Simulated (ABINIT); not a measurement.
## A GW run on LiH2N (P-42_1m) in ABINIT, with inputs changed

What do changed inputs do to GW on LiH2N (P-42_1m)?

Calculated with ABINIT 10.8.3; LDA and many-body steps on it, plane waves.

Most raw output is cut from this account.

### Step 1. The structure

Symmetry: P-42_1m, No. 113, tetragonal system. Conventional cell: a = 3.550 Å, b = 3.550 Å, c = 4.748 Å, α = 90.00°, β = 90.00°, γ = 90.00°. Nearest to Li lie 4 N at 2.06 Å. H has 1 N at 1.02 Å nearest. Nearest to N lie 2 H at 1.02 Å and 4 Li at 2.06 Å. Farther neighbours and most contacts between anions are not listed.

The cell and positions are those that the Materials Project relaxed with its own functionals (PBE, PBE+U or r2SCAN), kept fixed.

### Step 2. Screening, 2×2×2 mesh, 30 bands, screening to 87.1 eV

This step: ABINIT 10.8.3; RPA screening on LDA, plane waves, norm-conserving pseudopotentials.

The RPA dielectric matrix is built and inverted for each q.

Input file run.abi:

```
acell 3*1.0 Angstrom
rprim 
  3.549629640000 0.000000000000 0.000000000000
  0.000000000000 3.549629640000 0.000000000000
  0.000000000000 0.000000000000 4.747717750000
ntypat 3
znucl 3 1 7
natom 8
typat 1 1 2 2 2 2 3 3
xred 
  0.500000000000 0.500000000000 0.000000000000
  0.000000000000 0.000000000000 0.000000000000
  0.155680380000 0.655680380000 0.640877360000
  0.344319620000 0.155680380000 0.359122640000
  0.844319620000 0.344319620000 0.640877360000
  0.655680380000 0.844319620000 0.359122640000
  0.000000000000 0.500000000000 0.780522380000
  0.500000000000 0.000000000000 0.219477620000
pp_dirpath "pseudos"
pseudos "Li.upf, H.upf, N.upf"
ecut 36
ngkpt 2 2 2
nshiftk 1
shiftk 0 0 0
kptopt 1
chksymbreak 0
istwfk *1
occopt 1
irdwfk 1
optdriver 3
nband 30
ecuteps 3.2
inclvkb 2
awtr 1
symchi 1
indata_prefix "in"
outdata_prefix "out"
tmpdata_prefix "tmp"
```

Launch:

```console
OMP_NUM_THREADS=1 mpirun -n 4 abinit run.abi > log
```

The job ended after 3.3 s (4 MPI ranks of Arm Neoverse V1, shared host; peak memory 0.45 GiB).

This step gave:

* ε∞ with local fields, on this mesh, along the program's q direction: 3.122
* the same without local fields: 3.429
* plasma frequency: 21.47 eV
* plane waves in the screening matrix: 123

Local fields lower ε∞ by 9 %. On a Γ-centred mesh this coarse the value itself is usually too large, while a short band sum pulls it down.

### Step 3. Base

The self-energy is evaluated for the states that the input lists, and the levels follow from it, in one-shot runs by the linearised quasiparticle equation.

This step: G0W0 on LDA, plane waves, norm-conserving pseudopotentials.

run.abi, as its differences from that of step 2:

```diff
@@ -29,8 +29,15 @@
 irdwfk 1
-optdriver 3
+optdriver 4
 nband 30
+gwcalctyp 0
+ecutsigx 36
+symsigma 1
+nkptgw 1
+kptgw 
+  0.0000000000 0.0000000000 0.0000000000
+bdgw 
+  9 12
 ecuteps 3.2
-inclvkb 2
-awtr 1
-symchi 1
+irdscr 1
+ppmodel 1
 indata_prefix "in"
```

Elapsed: 2.5 s, on 4 MPI ranks; peak memory 0.12 GiB.

This step gave:

| Property | Result |
| --- | --- |
| G0W0 gap on the points computed | 5.514 eV |
| starting gap on the mesh | 3.308 eV |
| k of the valence top | 0, 0, 0 |
| k of the conduction bottom | 0, 0, 0 |
| Z at the valence top | 0.797 |
| Z at the conduction bottom | 0.844 |
| least direct G0W0 gap on the computed points | 5.514 eV |

The gap on the mesh goes from 3.31 eV to 5.51 eV, a correction of +2.21 eV.

### Step 4. Exchange cutoff

run.abi, as its differences from that of step 3:

```diff
@@ -32,3 +32,3 @@
 gwcalctyp 0
-ecutsigx 36
+ecutsigx 72
 symsigma 1
```

Run time: 2.8 s. Hardware: 4 MPI ranks; peak memory 0.16 GiB; 11 s of CPU time.

Numbers from this step:

```
G0W0 gap on the points computed              : 5.515 eV
starting gap on the mesh                     : 3.308 eV
k of the valence top                         : 0, 0, 0
k of the conduction bottom                   : 0, 0, 0
Z at the valence top                         : 0.797
Z at the conduction bottom                   : 0.844
least direct G0W0 gap on the computed points : 5.515 eV
```

### Step 5. No symmetry in the self-energy

run.abi, as its differences from that of step 4:

```diff
@@ -32,4 +32,4 @@
 gwcalctyp 0
-ecutsigx 72
-symsigma 1
+ecutsigx 36
+symsigma 0
 nkptgw 1
```

Wall time 2.6 s (4 MPI ranks); peak memory 0.12 GiB.

This step gave:

```
G0W0 gap on the points computed              : 5.512 eV
starting gap on the mesh                     : 3.308 eV
k of the valence top                         : 0, 0, 0
k of the conduction bottom                   : 0, 0, 0
least direct G0W0 gap on the computed points : 5.512 eV
```

Against G0W0 in ABINIT (2×2×2 mesh, 30 bands, screening to 87.1 eV, Godby-Needs plasmon pole), the gap moves by −0.002 eV.

### Step 6. Broadening of the poles

run.abi, as its differences from that of step 5:

```diff
@@ -33,3 +33,3 @@
 ecutsigx 36
-symsigma 0
+symsigma 1
 nkptgw 1
@@ -42,2 +42,3 @@
 ppmodel 1
+zcut 0.01 eV
 indata_prefix "in"
```

It took 2.5 s on 4 MPI ranks; peak memory 0.12 GiB; 9.6 s of CPU time.

This step gave:

```
G0W0 gap on the points computed              : 5.514 eV
starting gap on the mesh                     : 3.308 eV
k of the valence top                         : 0, 0, 0
k of the conduction bottom                   : 0, 0, 0
least direct G0W0 gap on the computed points : 5.514 eV
```

Against G0W0 in ABINIT (2×2×2 mesh, 30 bands, screening to 87.1 eV, Godby-Needs plasmon pole), the gap moves by +0.000 eV.

### Step 7. Smaller part of the screening matrix

run.abi, as its differences from that of step 6:

```diff
@@ -39,6 +39,5 @@
   9 12
-ecuteps 3.2
+ecuteps 0.8
 irdscr 1
 ppmodel 1
-zcut 0.01 eV
 indata_prefix "in"
```

Elapsed: 2.4 s, on 4 MPI ranks; peak memory 0.11 GiB; 9.2 s of CPU time.

This step gave:

| Item | Value |
| --- | --- |
| G0W0 gap on the points computed | 6.244 eV |
| starting gap on the mesh | 3.308 eV |
| k of the valence top | 0, 0, 0 |
| k of the conduction bottom | 0, 0, 0 |
| Z at the valence top | 0.845 |
| Z at the conduction bottom | 0.859 |
| least direct G0W0 gap on the computed points | 6.244 eV |

### Step 8. Scissors in G

run.abi, as its differences from that of step 7:

```diff
@@ -39,5 +39,6 @@
   9 12
-ecuteps 0.8
+ecuteps 3.2
 irdscr 1
 ppmodel 1
+mbpt_sciss 0.5 eV
 indata_prefix "in"
```

Run time: 2.5 s. Hardware: 4 MPI ranks; peak memory 0.12 GiB.

Numbers from this step:

- G0W0 gap on the points computed: 5.573 eV
- starting gap on the mesh: 3.308 eV
- k of the valence top: 0, 0, 0
- k of the conduction bottom: 0, 0, 0
- Z at the valence top: 0.797
- Z at the conduction bottom: 0.845
- least direct G0W0 gap on the computed points: 5.573 eV

### Step 9. Exchange cutoff of one hartree

run.abi, as its differences from that of step 8:

```diff
@@ -32,3 +32,3 @@
 gwcalctyp 0
-ecutsigx 36
+ecutsigx 1
 symsigma 1
@@ -42,3 +42,2 @@
 ppmodel 1
-mbpt_sciss 0.5 eV
 indata_prefix "in"
```

The job ended after 2.3 s (4 MPI ranks; peak memory 0.1 GiB).

The run ended normally, though the input holds a fault or crude settings.

The fault put into this input: exchange cutoff of one hartree. It printed a gap of 4.18 eV, an artefact of the input.

### Step 10. Screening cutoff above the file's

run.abi, as its differences from that of step 9:

```diff
@@ -32,3 +32,3 @@
 gwcalctyp 0
-ecutsigx 1
+ecutsigx 36
 symsigma 1
@@ -39,3 +39,3 @@
   9 12
-ecuteps 3.2
+ecuteps 12.8
 irdscr 1
```

It took 2.5 s on 4 MPI ranks; peak memory 0.12 GiB; 9.6 s of CPU time.

The run ended normally, though the input holds a fault or crude settings.

The fault put into this input: screening cutoff above the file's. It printed a gap of 5.51 eV, the value of the sound run: the program fell back on what its files hold, so an unchanged gap is no proof of convergence.

### Step 11. Side by side

Times are wall times on 4 MPI ranks of Arm Neoverse V1, shared host, good to a factor of about two. A run's time includes the screening step that it read.

| run | mesh | bands | screening cutoff (eV) | DFT gap (eV) | gap on the mesh (eV) | direct (eV) | ε∞ used | time |
| --- | --- | --- | --- | --- | --- | --- | --- | --- |
| base | 2×2×2 | 30 | 87.1 | 3.308 | 5.514 | 5.514 | 3.12 | 5.8 s |
| exchange cutoff | 2×2×2 | 30 | 87.1 | 3.308 | 5.515 | 5.515 | 3.12 | 6.2 s |
| no symmetry in the self-energy | 2×2×2 | 30 | 87.1 | 3.308 | 5.512 | 5.512 | 3.12 | 5.9 s |
| broadening of the poles | 2×2×2 | 30 | 87.1 | 3.308 | 5.514 | 5.514 | 3.12 | 5.8 s |
| smaller part of the screening matrix | 2×2×2 | 30 | 21.8 | 3.308 | 6.244 | 6.244 | 3.12 | 5.7 s |
| scissors in G | 2×2×2 | 30 | 87.1 | 3.308 | 5.573 | 5.573 | 3.12 | 5.8 s |

### Step 12. Results

- base: 5.514 eV
- exchange cutoff: 5.515 eV
- no symmetry in the self-energy: 5.512 eV
- broadening of the poles: 5.514 eV
- smaller part of the screening matrix: 6.244 eV
- scissors in G: 5.573 eV
- known limits: not at the basis limit; coarse k mesh

What this shows: Exchange cutoff: +0.001 eV against base (keys changed: ecutsigx). No symmetry in the self-energy: −0.002 eV against base (keys changed: symsigma). Broadening of the poles: no change against base (keys changed: zcut). Smaller part of the screening matrix: +0.730 eV against base (keys changed: ecuteps). Scissors in G: +0.059 eV against base (keys changed: mbpt_sciss). Bands and cutoff are finite, so the gap is not at the basis limit. The miss can reach some tenths of an eV and take either sign; the mesh is an error of its own. In the G0W0 runs levels were corrected at 1 k point alone, so a gap called «on the mesh» is the least over those, and an edge elsewhere would be missed. The 2×2×2 mesh is coarse for this cell, which bears on the long-range parts of exchange and screening.

[Paths, hosts, dates, memory and timing lines, banners, echoed tables and standing remarks are left out of the program output.]

[Logs are printed without paths, hosts, clocks, repeated set-up lines and the standing remarks that a program may print on its own settings, such as how far it seeks lower states.]

[Runs of the session that timed out or met a known fault of the program may be left out.]

[Hosts, paths, dates, database ids (printed as entryN), source tags and the programs' standing remarks are cut or masked in the printed files.]

[G0W0 gaps are taken among the corrected bands and points alone; a level outside them can change the order at an edge.]

[Where the unnamed code stands beside ABINIT at settings called matched, ABINIT's density can come from a denser mesh and the files from another edition; pairs whose starting gaps differed by over 0.03 eV were left out, so agreement reads better than it is.]
